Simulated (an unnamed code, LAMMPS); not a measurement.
**What do other settings change for liquid Al34Mg23Si43 (at. %) at 1700 K (115 atoms)?**

Density of this cell: 1.75 g/cm³. The cell holds 115 atoms: 39 Al, 26 Mg and 50 Si. Its edges and angles: a = 14.319 Å, b = 14.319 Å, c = 14.319 Å, α = 90.0°, β = 90.0°, γ = 90.0°. 115 atoms (39 Al, 26 Mg, 50 Si) placed at random at 2.19 g/cm³, melted at 2000 K for 10 ps at fixed volume with the MEAM Al-Si-Mg-Cu-Fe potential (Jelinek et al., Phys. Rev. B 85, 245102 (2012)). Snapshot at the end of a hold of 10 ps at 1700 K and zero pressure.

Geometry: as in the input.

Reference run: Kohn-Sham DFT, PBE, PAW (set soft_2), plane waves (unnamed code), cutoff 420 eV, Γ point, fermi-dirac smearing of 0.025 eV.

```
r.m.s. force component                           : 0.7533 eV/Å
pressure                                         : -3.839 GPa
spacing of highest filled and lowest empty level : 0.0086 eV
SCF cycles                                       : 11
time                                             : 22 s on 8 threads of Arm Neoverse V2, shared host
```

**Question.** The same geometry is run again with each of these changes. How far do the results move, and how long does each run take?
- k-mesh 2×2×2
- cutoff 200 eV
- accuracy high
- JTH PAW set (900 eV)

Each row is set against the plane-wave reference (Kohn-Sham DFT, PBE, PAW (set soft_2), plane waves; r.m.s. force component 0.753 eV/Å). Energies are set beside the reference only for runs with its functional, potentials and electron count. The program adds a Pulay correction for the finite basis to its stress, so pressure follows the cutoff otherwise than in a code without one. Times are for 8 threads of Arm Neoverse V2, shared host. The reference's time includes grids, which some other runs skip.

```
                 run  Δ force, r.m.s. (meV/Å)  share of r.m.s. force (%)  Δ energy (meV/atom)  Δ pressure (GPa)  cycles     time  host memory (GiB)
           reference                        -                          -                    -                 -      11     22 s                3.4
        k-mesh 2×2×2                      100                       13.3                 7.02            0.0419      11  3.9 min                 11
       cutoff 200 eV                     68.8                       9.13                  527             0.677      13    9.6 s                1.5
       accuracy high                    0.005                     7.0e-4                    0                 0      14     26 s                3.7
JTH PAW set (900 eV)                     2.61                      0.346                    -           -0.0015      14     76 s                 13
```

The change to JTH PAW set (900 eV) moves the forces by 2.6 meV/Å r.m.s. (0.35 %). Among numerical settings the force difference runs from 0.005 meV/Å (accuracy high) to 100 meV/Å (k-mesh 2×2×2). The tighter setting k-mesh 2×2×2 moves forces by 13 %, so the reference isn't converged in that respect. The electron count is odd and the run has no spin polarisation, so levels at the top are partly filled by construction.

[Logs are printed without paths, hosts, clocks, repeated set-up lines and the standing remarks that a program may print on its own settings, such as how far it seeks lower states.]

[Hosts, paths, dates, database ids (printed as entryN), source tags and the programs' standing remarks are cut or masked in the printed files.]
